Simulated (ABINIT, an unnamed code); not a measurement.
## B2O3 (Cmc2_1): one start, several treatments of the self-energy

Aim: compare treatments of exchange, screening and correlation for the gap of B2O3 (Cmc2_1).

Program: ABINIT 10.8.3. Level of theory: LDA and many-body steps on it, plane waves. Results are calculated unless marked as measured.

This is a report of a sequence of runs, with most program output left out.

### Step 1. Set-up

The structure is orthorhombic, space group Cmc2_1 (No. 36). Conventional cell: a = 7.817 Å, b = 4.618 Å, c = 4.133 Å, α = 90.00°, β = 90.00°, γ = 90.00°. Nearest to B lie 4 O at 1.38 to 1.51 Å. O has 2 B at 1.38 Å nearest. O has 3 B at 1.50 to 1.51 Å nearest. Farther neighbours and most contacts between anions are not listed.

As a file:

```cif
data_structure
_symmetry_space_group_name_H-M 'P 1'
_symmetry_Int_Tables_number 1
_cell_length_a 4.5398
_cell_length_b 4.5398
_cell_length_c 4.1334
_cell_angle_alpha 90.000
_cell_angle_beta 90.000
_cell_angle_gamma 61.149
_cell_volume 74.62
loop_
_atom_site_label
_atom_site_type_symbol
_atom_site_fract_x
_atom_site_fract_y
_atom_site_fract_z
_atom_site_occupancy
B1 B 0.32445 0.00556 0.43221 1
B2 B 0.67555 0.99444 0.93221 1
B3 B 0.00556 0.32445 0.93221 1
B4 B 0.99444 0.67555 0.43221 1
O5 O 0.24512 0.75488 0.49981 1
O6 O 0.75488 0.24512 0.99981 1
O7 O 0.66052 0.92112 0.58159 1
O8 O 0.33948 0.07888 0.08159 1
O9 O 0.92112 0.66052 0.08159 1
O10 O 0.07888 0.33948 0.58159 1
```

The cell and positions are those that the Materials Project relaxed with its own functionals (PBE, PBE+U or r2SCAN), kept fixed.

### Step 2. Empty states on the mesh, 3×3×2 mesh, 159 bands

This step: ABINIT 10.8.3; DFT, LDA, plane waves, norm-conserving pseudopotentials.

The sums over transitions need many empty states on a uniform mesh; this step solves for them.

run.abi

```
acell 3*1.0 Angstrom
rprim 
  3.908652957500 -2.309224812200 0.000000000000
  3.908652957500 2.309224812200 0.000000000000
  0.000000000000 0.000000000000 4.133428500000
ntypat 2
znucl 5 8
natom 10
typat 1 1 1 1 2 2 2 2 2 2
xred 
  0.324448730000 0.005559930000 0.432205470000
  0.675551270000 0.994440070000 0.932205470000
  0.005559930000 0.324448730000 0.932205470000
  0.994440070000 0.675551270000 0.432205470000
  0.245118930000 0.754881070000 0.499814370000
  0.754881070000 0.245118930000 0.999814370000
  0.660523020000 0.921122190000 0.581586350000
  0.339476980000 0.078877810000 0.081586350000
  0.921122190000 0.660523020000 0.081586350000
  0.078877810000 0.339476980000 0.581586350000
pp_dirpath "pseudos"
pseudos "B.upf, O.upf"
ecut 36
ngkpt 3 3 2
nshiftk 1
shiftk 0 0 0
kptopt 1
chksymbreak 0
iscf -2
irdden 1
istwfk *1
nband 159
nbdbuf 14
tolwfr 1e-09
nstep 60
prtvol 0
indata_prefix "in"
outdata_prefix "out"
tmpdata_prefix "tmp"
```

On the command line:

```
$ OMP_NUM_THREADS=1 mpirun -n 4 abinit run.abi > log
```

Elapsed: 66 s, on 4 MPI ranks of Intel Xeon 6975P-C (Granite Rapids), shared host; peak memory 0.47 GiB.

Numbers from this step:

- gap: 8.480 eV
- k of the valence top: 0, 0, 0.5
- k of the conduction bottom: 0, 0, 0
- least direct gap: 8.726 eV
- k points computed: 8
- lowest point of the top converged band, above the valence top: 71.4797 eV

On this mesh the gap is 8.480 eV.

The density comes from a self-consistent run that is not shown.

### Step 3. Screening, 3×3×2 mesh, 73 bands, screening to 114.3 eV

The RPA dielectric matrix is built and inverted for each q.

This step: RPA screening on LDA, plane waves, norm-conserving pseudopotentials.

run.abi: that of step 2 with these lines changed.

```diff
@@ -28,10 +28,11 @@
 chksymbreak 0
-iscf -2
-irdden 1
 istwfk *1
-nband 159
-nbdbuf 14
-tolwfr 1e-09
-nstep 60
-prtvol 0
+occopt 1
+irdwfk 1
+optdriver 3
+nband 73
+ecuteps 4.2
+inclvkb 2
+awtr 1
+symchi 1
 indata_prefix "in"
```

Elapsed: 43 s, on 4 MPI ranks; peak memory 1.1 GiB; 2.9 min of CPU time.

This step gave:

| Item | Value |
| --- | --- |
| ε∞ with local fields, on this mesh, along the program's q direction | 2.918 |
| the same without local fields | 3.061 |
| plasma frequency | 29.78 eV |
| plane waves in the screening matrix | 201 |

Local fields lower ε∞ by 5 %. On a Γ-centred mesh this coarse the value itself is usually too large, while a short band sum pulls it down.

### Step 4. G0W0, Godby-Needs plasmon pole

The self-energy is evaluated for the states that the input lists, and the levels follow from it, in one-shot runs by the linearised quasiparticle equation.

This step: G0W0 on LDA, plane waves, norm-conserving pseudopotentials.

run.abi: that of step 3 with these lines changed.

```diff
@@ -31,8 +31,17 @@
 irdwfk 1
-optdriver 3
+optdriver 4
 nband 73
+gwcalctyp 0
+ecutsigx 36
+symsigma 1
+nkptgw 2
+kptgw 
+  0.0000000000 0.0000000000 0.5000000000
+  0.0000000000 0.0000000000 0.0000000000
+bdgw 
+  23 26
+  23 26
 ecuteps 4.2
-inclvkb 2
-awtr 1
-symchi 1
+irdscr 1
+ppmodel 1
 indata_prefix "in"
```

The job ended after 5.8 s (4 MPI ranks; peak memory 1 GiB).

This step gave:

* G0W0 gap on the points computed: 11.30 eV
* starting gap on the mesh: 8.480 eV
* k of the valence top: 0, 0, 0.5
* k of the conduction bottom: 0, 0, 0
* Z at the valence top: 0.826
* Z at the conduction bottom: 0.87
* least direct G0W0 gap on the computed points: 11.53 eV

The gap on the mesh goes from 8.48 eV to 11.30 eV, a correction of +2.82 eV.

### Step 5. G0W0, von der Linden-Horsch plasmon pole

run.abi: that of step 4 with these lines changed.

```diff
@@ -45,3 +45,3 @@
 irdscr 1
-ppmodel 1
+ppmodel 3
 indata_prefix "in"
```

Elapsed: 5.8 s, on 4 MPI ranks; peak memory 0.8 GiB.

This step gave:

```
G0W0 gap on the points computed              : 11.41 eV
starting gap on the mesh                     : 8.480 eV
k of the valence top                         : 0, 0, 0.5
k of the conduction bottom                   : 0, 0, 0
Z at the valence top                         : 0.884
Z at the conduction bottom                   : 0.915
least direct G0W0 gap on the computed points : 11.65 eV
```

Against G0W0 in ABINIT (3×3×2 mesh, 73 bands, screening to 114.3 eV, Godby-Needs plasmon pole), the gap moves by +0.106 eV.

### Step 6. G0W0, Engel-Farid plasmon pole

run.abi: that of step 5 with these lines changed.

```diff
@@ -45,3 +45,3 @@
 irdscr 1
-ppmodel 3
+ppmodel 4
 indata_prefix "in"
```

It took 4.2 s on 4 MPI ranks; peak memory 1 GiB.

Numbers from this step:

| Item | Value |
| --- | --- |
| G0W0 gap on the points computed | 11.32 eV |
| starting gap on the mesh | 8.480 eV |
| k of the valence top | 0, 0, 0.5 |
| k of the conduction bottom | 0, 0, 0 |
| least direct G0W0 gap on the computed points | 11.55 eV |

Against G0W0 in ABINIT (3×3×2 mesh, 73 bands, screening to 114.3 eV, Godby-Needs plasmon pole), the gap moves by +0.017 eV.

### Step 7. One-shot Hartree-Fock

This step: one-shot Hartree-Fock on LDA, plane waves, norm-conserving pseudopotentials.

run.abi: that of step 6 with these lines changed.

```diff
@@ -32,4 +32,4 @@
 optdriver 4
-nband 73
-gwcalctyp 0
+nband 28
+gwcalctyp 5
 ecutsigx 36
@@ -43,5 +43,4 @@
   23 26
-ecuteps 4.2
-irdscr 1
-ppmodel 4
+ixc_sigma 40
+fftgw 31
 indata_prefix "in"
```

Wall time 3.7 s (4 MPI ranks); peak memory 0.9 GiB.

Numbers from this step:

```
quasiparticle gap on the points computed              : 20.01 eV
starting gap on the mesh                              : 8.480 eV
k of the valence top                                  : 0, 0, 0
k of the conduction bottom                            : 0, 0, 0
least direct quasiparticle gap on the computed points : 20.01 eV
```

Against G0W0 in ABINIT (3×3×2 mesh, 73 bands, screening to 114.3 eV, Godby-Needs plasmon pole), the gap moves by +8.702 eV.

### Step 8. Screening, 3×3×2 mesh, 73 bands, screening to 114.3 eV

This step: RPA screening on LDA, plane waves, norm-conserving pseudopotentials.

run.abi: that of step 7 with these lines changed.

```diff
@@ -31,16 +31,14 @@
 irdwfk 1
-optdriver 4
-nband 28
-gwcalctyp 5
-ecutsigx 36
-symsigma 1
-nkptgw 2
-kptgw 
-  0.0000000000 0.0000000000 0.5000000000
-  0.0000000000 0.0000000000 0.0000000000
-bdgw 
-  23 26
-  23 26
-ixc_sigma 40
-fftgw 31
+optdriver 3
+nband 73
+ecuteps 4.2
+inclvkb 2
+awtr 1
+symchi 1
+gwcalctyp 2
+nfreqre 16
+freqremax 40 eV
+nfreqim 8
+spmeth 1
+nomegasf 120
 indata_prefix "in"
```

It took 58 s on 4 MPI ranks; peak memory 1.3 GiB; 3.8 min of CPU time.

This step gave:

* ε∞ with local fields, on this mesh, along the program's q direction: 2.919
* the same without local fields: 3.062
* plasma frequency: 29.78 eV
* plane waves in the screening matrix: 201

### Step 9. G0W0, contour deformation

This step: G0W0 on LDA, plane waves, norm-conserving pseudopotentials.

run.abi: that of step 8 with these lines changed.

```diff
@@ -31,14 +31,16 @@
 irdwfk 1
-optdriver 3
+optdriver 4
 nband 73
+gwcalctyp 2
+ecutsigx 36
+symsigma 1
+nkptgw 2
+kptgw 
+  0.0000000000 0.0000000000 0.5000000000
+  0.0000000000 0.0000000000 0.0000000000
+bdgw 
+  23 26
+  23 26
 ecuteps 4.2
-inclvkb 2
-awtr 1
-symchi 1
-gwcalctyp 2
-nfreqre 16
-freqremax 40 eV
-nfreqim 8
-spmeth 1
-nomegasf 120
+irdscr 1
 indata_prefix "in"
```

Run time: 6 s. Hardware: 4 MPI ranks; peak memory 1.1 GiB.

This step gave:

* G0W0 gap on the points computed: 11.32 eV
* starting gap on the mesh: 8.480 eV
* k of the valence top: 0, 0, 0.5
* k of the conduction bottom: 0, 0, 0
* least direct G0W0 gap on the computed points: 11.54 eV

Against G0W0 in ABINIT (3×3×2 mesh, 73 bands, screening to 114.3 eV, Godby-Needs plasmon pole), the gap moves by +0.011 eV.

### Step 10. The runs together

Times are wall times on 4 MPI ranks of Intel Xeon 6975P-C (Granite Rapids), shared host, good to a factor of about two. A run's time includes the screening step that it read.

| run | mesh | bands | screening cutoff (eV) | DFT gap (eV) | gap on the mesh (eV) | direct (eV) | ε∞ used | time |
| --- | --- | --- | --- | --- | --- | --- | --- | --- |
| G0W0, Godby-Needs plasmon pole | 3×3×2 | 73 | 114.3 | 8.480 | 11.305 | 11.530 | 2.92 | 49 s |
| G0W0, von der Linden-Horsch plasmon pole | 3×3×2 | 73 | 114.3 | 8.480 | 11.411 | 11.651 | 2.92 | 49 s |
| G0W0, Engel-Farid plasmon pole | 3×3×2 | 73 | 114.3 | 8.480 | 11.322 | 11.553 | 2.92 | 48 s |
| one-shot Hartree-Fock | 3×3×2 | - | - | 8.480 | 20.007 | 20.007 | - | 3.7 s |
| G0W0, contour deformation | 3×3×2 | 73 | 114.3 | 8.480 | 11.316 | 11.537 | 2.92 | 64 s |

### Step 11. Results

| Property | Result |
| --- | --- |
| G0W0, Godby-Needs plasmon pole | 11.305 eV |
| G0W0, von der Linden-Horsch plasmon pole | 11.411 eV |
| G0W0, Engel-Farid plasmon pole | 11.322 eV |
| one-shot Hartree-Fock | 20.007 eV |
| G0W0, contour deformation | 11.316 eV |
| known limits | not at the basis limit; coarse k mesh |

**Reading.** G0W0, von der Linden-Horsch plasmon pole: +0.106 eV against G0W0, Godby-Needs plasmon pole. G0W0, Engel-Farid plasmon pole: +0.017 eV against G0W0, Godby-Needs plasmon pole. One-shot Hartree-Fock: +8.702 eV against G0W0, Godby-Needs plasmon pole. G0W0, contour deformation: +0.011 eV against G0W0, Godby-Needs plasmon pole. Bare exchange alone opens the gap to 20.01 eV; against G0W0, correlation takes back 8.70 eV. Bands and cutoff are finite, so the gap is not at the basis limit. The miss can reach some tenths of an eV and take either sign; the mesh is an error of its own. In the G0W0 runs levels were corrected at 2 k points alone, so a gap called «on the mesh» is the least over those, and an edge elsewhere would be missed. The 3×3×2 mesh is coarse for this cell, which bears on the long-range parts of exchange and screening.

[Paths, hosts, dates, memory and timing lines, banners, echoed tables and standing remarks are left out of the program output.]

[Logs are printed without paths, hosts, clocks, repeated set-up lines and the standing remarks that a program may print on its own settings, such as how far it seeks lower states.]

[Runs of the session that timed out or met a known fault of the program may be left out.]

[Hosts, paths, dates, database ids (printed as entryN), source tags and the programs' standing remarks are cut or masked in the printed files.]

[G0W0 gaps are taken among the corrected bands and points alone; a level outside them can change the order at an edge.]

[Where the unnamed code stands beside ABINIT at settings called matched, ABINIT's density can come from a denser mesh and the files from another edition; pairs whose starting gaps differed by over 0.03 eV were left out, so agreement reads better than it is.]
